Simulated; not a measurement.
# GaP (F-43m): the host for defect calculations, part 2 of 2

Aim: the runs on the perfect crystal GaP (F-43m) that a defect calculation needs first.

Plane-wave PAW DFT, r2SCAN; relaxation of the host's cell and atoms; PAW set soft_1 (the session's first sound run).

So far. Step 3 (Dielectric tensors of the host): The electronic dielectric tensor is isotropic, 10.68. The static dielectric tensor is isotropic, 12.72.

## 5. Defect free supercell at the zone centre

Level of this step: plane-wave PAW DFT, r2SCAN; single point of the defect-free host, a test of the k-point sampling; PAW set soft_1.

The supercell is run at the zone centre, to see how far that sampling misses the dense mesh.

System of this step: GaP (F-43m). The cell holds 54 atoms: 27 Ga and 27 P. Cell: a = 11.565 Å, b = 11.565 Å, c = 11.565 Å, α = 60.0°, β = 60.0°, γ = 60.0°.

Contents of pristine.sampling_gamma/input.yaml:

```yaml
crystal:
  lattice:
    - [0.0, 8.1774375, 8.1774375]
    - [8.1774375, 0.0, 8.1774375]
    - [8.1774375, 8.1774375, 0.0]
  atoms:
    - { symbol: Ga, position: [0.0, 0.0, 0.0] }
    - { symbol: P, position: [0.25, 0.25, 0.25] }
    - { symbol: Ga, position: [0.0, 0.0, 0.3333333333] }
    - { symbol: P, position: [0.25, 0.25, 0.5833333333] }
    - { symbol: Ga, position: [0.0, 0.0, 0.6666666667] }
    - { symbol: P, position: [0.25, 0.25, 0.9166666667] }
    - { symbol: Ga, position: [0.0, 0.3333333333, 0.0] }
    - { symbol: P, position: [0.25, 0.5833333333, 0.25] }
    - { symbol: Ga, position: [0.0, 0.3333333333, 0.3333333333] }
    - { symbol: P, position: [0.25, 0.5833333333, 0.5833333333] }
    - { symbol: Ga, position: [0.0, 0.3333333333, 0.6666666667] }
    - { symbol: P, position: [0.25, 0.5833333333, 0.9166666667] }
    - { symbol: Ga, position: [0.0, 0.6666666667, 0.0] }
    - { symbol: P, position: [0.25, 0.9166666667, 0.25] }
    - { symbol: Ga, position: [0.0, 0.6666666667, 0.3333333333] }
    - { symbol: P, position: [0.25, 0.9166666667, 0.5833333333] }
    - { symbol: Ga, position: [0.0, 0.6666666667, 0.6666666667] }
    - { symbol: P, position: [0.25, 0.9166666667, 0.9166666667] }
    - { symbol: Ga, position: [0.3333333333, 0.0, 0.0] }
    - { symbol: P, position: [0.5833333333, 0.25, 0.25] }
    - { symbol: Ga, position: [0.3333333333, 0.0, 0.3333333333] }
    - { symbol: P, position: [0.5833333333, 0.25, 0.5833333333] }
    - { symbol: Ga, position: [0.3333333333, 0.0, 0.6666666667] }
    - { symbol: P, position: [0.5833333333, 0.25, 0.9166666667] }
    - { symbol: Ga, position: [0.3333333333, 0.3333333333, 0.0] }
    - { symbol: P, position: [0.5833333333, 0.5833333333, 0.25] }
    - { symbol: Ga, position: [0.3333333333, 0.3333333333, 0.3333333333] }
    - { symbol: P, position: [0.5833333333, 0.5833333333, 0.5833333333] }
    - { symbol: Ga, position: [0.3333333333, 0.3333333333, 0.6666666667] }
    - { symbol: P, position: [0.5833333333, 0.5833333333, 0.9166666667] }
    - { symbol: Ga, position: [0.3333333333, 0.6666666667, 0.0] }
    - { symbol: P, position: [0.5833333333, 0.9166666667, 0.25] }
    - { symbol: Ga, position: [0.3333333333, 0.6666666667, 0.3333333333] }
    - { symbol: P, position: [0.5833333333, 0.9166666667, 0.5833333333] }
    - { symbol: Ga, position: [0.3333333333, 0.6666666667, 0.6666666667] }
    - { symbol: P, position: [0.5833333333, 0.9166666667, 0.9166666667] }
    - { symbol: Ga, position: [0.6666666667, 0.0, 0.0] }
    - { symbol: P, position: [0.9166666667, 0.25, 0.25] }
    - { symbol: Ga, position: [0.6666666667, 0.0, 0.3333333333] }
    - { symbol: P, position: [0.9166666667, 0.25, 0.5833333333] }
    - { symbol: Ga, position: [0.6666666667, 0.0, 0.6666666667] }
    - { symbol: P, position: [0.9166666667, 0.25, 0.9166666667] }
    - { symbol: Ga, position: [0.6666666667, 0.3333333333, 0.0] }
    - { symbol: P, position: [0.9166666667, 0.5833333333, 0.25] }
    - { symbol: Ga, position: [0.6666666667, 0.3333333333, 0.3333333333] }
    - { symbol: P, position: [0.9166666667, 0.5833333333, 0.5833333333] }
    - { symbol: Ga, position: [0.6666666667, 0.3333333333, 0.6666666667] }
    - { symbol: P, position: [0.9166666667, 0.5833333333, 0.9166666667] }
    - { symbol: Ga, position: [0.6666666667, 0.6666666667, 0.0] }
    - { symbol: P, position: [0.9166666667, 0.9166666667, 0.25] }
    - { symbol: Ga, position: [0.6666666667, 0.6666666667, 0.3333333333] }
    - { symbol: P, position: [0.9166666667, 0.9166666667, 0.5833333333] }
    - { symbol: Ga, position: [0.6666666667, 0.6666666667, 0.6666666667] }
    - { symbol: P, position: [0.9166666667, 0.9166666667, 0.9166666667] }
basis:
  ecutwfc: 500
  xc_grid: 2
hamiltonian:
  xc: r2scan
  pseudopotentials: { kind: paw, paw: { folder: soft_1 } }
kpoints:
  mp_grid: { grid: [1, 1, 1] }
scf:
  occupations: { method: fermi_dirac, width: 0.01 }
  max_iter: 100
  lower_state_search: "off"
checkpoint:
  write: "../pristine.sampling_gamma.run"
  compress: false
  write_wavefunctions: false
  write_every: 100000
```

On the command line:

```console
> dft run input.yaml --threads 32 --pin off --max-ram 84787MiB --backend cuda --events-out ev --progress --plain --runs-dir out --max-vram 78GiB
```

Numbers of over 12 decimals in the logs are rounded to 6 here.

The program printed:

```text
[...]
GPU FFT provider: cuFFT
GPU libraries: cuBLAS 13.8.1, cuFFT 12.4.0, cuSOLVER 12.3.2
[...]
Crystal: 54 atoms, lattice volume = 1093.658 Å³
Basis set: ecut = 500 eV, 27725 PW (Γ), exchange–correlation on 180×180×180 points (8 copies of the dense FFT grid, shifted against one another)
Bands: 297, of which v1, the nominal top of the filled ones, is band 243 counted from 1 (242 counted from 0)
Symmetry: 648 space group operations
[...]
k-points: 1
[...]
GPU buffer pool allocated for 729000 grid points (all kernels)
[...]
SCF iter   1: F=-122846.695817 eV  HF=-122850.954156 eV  |Δ(HF+E_count)|=         —  Δρ=5.49e-2  dr2=2.37e1  dr2_τ=5.97e-1  Hψ=1145
[...]
SCF iter   3: F=-122850.164891 eV  HF=-122850.164910 eV  |Δ(HF+E_count)|=   4.66e-1  Δρ=3.63e-3  dr2=2.19e-1  dr2_τ=3.50e-3  Hψ=370
automatic band count: iteration 3 solves 281 bands in place of 297: the levels show a gap, and the empty bands left out lie too high to hold charge; the band table lists the bands solved (type scf.n_extra_bands for more)
SCF iter   4: F=-122850.183958 eV  HF=-122850.188562 eV  |Δ(HF+E_count)|=   2.37e-2  Δρ=1.80e-3  dr2=1.71e-2  dr2_τ=2.61e-4  Hψ=535
[...]
SCF iter   9: F=-122850.189170 eV  HF=-122850.189170 eV  |Δ(HF+E_count)|=   2.06e-7  Δρ=1.17e-6  dr2=2.51e-8  dr2_τ=2.36e-10  Hψ=753
SCF 1 converged in 9 iterations: F = -122850.189170 eV  dr2 = 2.51e-8
[...]
SCF converged after 9 iterations
Free energy (F): -122850.189170 eV
[...]
Internal energy: -122850.189170 eV  (E = F + TS)
E sigma→0 (E₀):  -122850.189170 eV
Fermi energy:    7.954454 eV
[...]
```

Elapsed: 1.6 s, on 1 × NVIDIA GB200 with 32 threads of Arm Neoverse V2, shared host; peak memory 1.2 GiB; 3.5 s of CPU time.

## 6. Defect free supercell at the quarter point

The supercell is run at one point off the zone centre, to see how far that sampling misses the dense mesh.

pristine.sampling_quarter/input.yaml, as its differences from pristine.sampling_gamma/input.yaml of step 5:

```diff
@@ -67,3 +67,3 @@
 kpoints:
-  mp_grid: { grid: [1, 1, 1] }
+  mp_grid: { grid: [1, 1, 1], shift: [0.25, 0.25, 0.25] }
 scf:
@@ -73,3 +73,3 @@
 checkpoint:
-  write: "../pristine.sampling_gamma.run"
+  write: "../pristine.sampling_quarter.run"
   compress: false
```

The program printed:

```text
[...]
GPU FFT provider: cuFFT
GPU libraries: cuBLAS 13.8.1, cuFFT 12.4.0, cuSOLVER 12.3.2
[...]
Crystal: 54 atoms, lattice volume = 1093.658 Å³
Basis set: ecut = 500 eV, 27725 PW (Γ), exchange–correlation on 180×180×180 points (8 copies of the dense FFT grid, shifted against one another)
Bands: 297, of which v1, the nominal top of the filled ones, is band 243 counted from 1 (242 counted from 0)
Symmetry: 162 space group operations
k-points: 1
[...]
GPU buffer pool allocated for 729000 grid points (all kernels)
[...]
SCF iter   1: F=-122854.427003 eV  HF=-122857.483198 eV  |Δ(HF+E_count)|=         —  Δρ=5.22e-2  dr2=2.05e1  dr2_τ=5.16e-1  Hψ=1156
[...]
SCF iter   9: F=-122857.216440 eV  HF=-122857.216440 eV  |Δ(HF+E_count)|=   1.77e-7  Δρ=8.58e-7  dr2=1.29e-8  dr2_τ=1.05e-10  Hψ=910
SCF 1 converged in 9 iterations: F = -122857.216440 eV  dr2 = 1.29e-8
[...]
SCF converged after 9 iterations
Free energy (F): -122857.216440 eV
[...]
Internal energy: -122857.216440 eV  (E = F + TS)
E sigma→0 (E₀):  -122857.216440 eV
Fermi energy:    7.909686 eV
[...]
```

Wall time 1.9 s (1 × NVIDIA GB200 with 32 threads); peak memory 1.4 GiB; 3.8 s of CPU time.

## 7. Summary of results

```
primitive cell vectors, lengths                                      : 3.855, 3.855, 3.855 Å
electronic dielectric constant                                       : 10.68
static dielectric constant                                           : 12.72
gap on the k-mesh of the response run (PBEsol)                       : 1.52 eV
energy an atom at the zone centre alone less that on the dense mesh  : 0.242 eV
energy an atom at one point at (¼, ¼, ¼) less that on the dense mesh : 0.112 eV
```

**Reading.** The k-mesh can miss the band edges, so this gap is an upper bound at this level. All at zero temperature.

[Logs are printed without paths, hosts, clocks, repeated set-up lines and the standing remarks that a program may print on its own settings, such as how far it seeks lower states.]

[Hosts, paths, dates, database ids (printed as entryN), source tags and the programs' standing remarks are cut or masked in the printed files.]

[Runs of the host that timed out are not shown.]

[For some hosts the program warned that the k-mesh of the response run may be too coarse for force constants and the static dielectric constant; such warnings are not always shown.]

[The program warned that the k-mesh of a response run behind this text may be too coarse: force constants, and the static dielectric constant and all else formed from them, are not shown converged.]
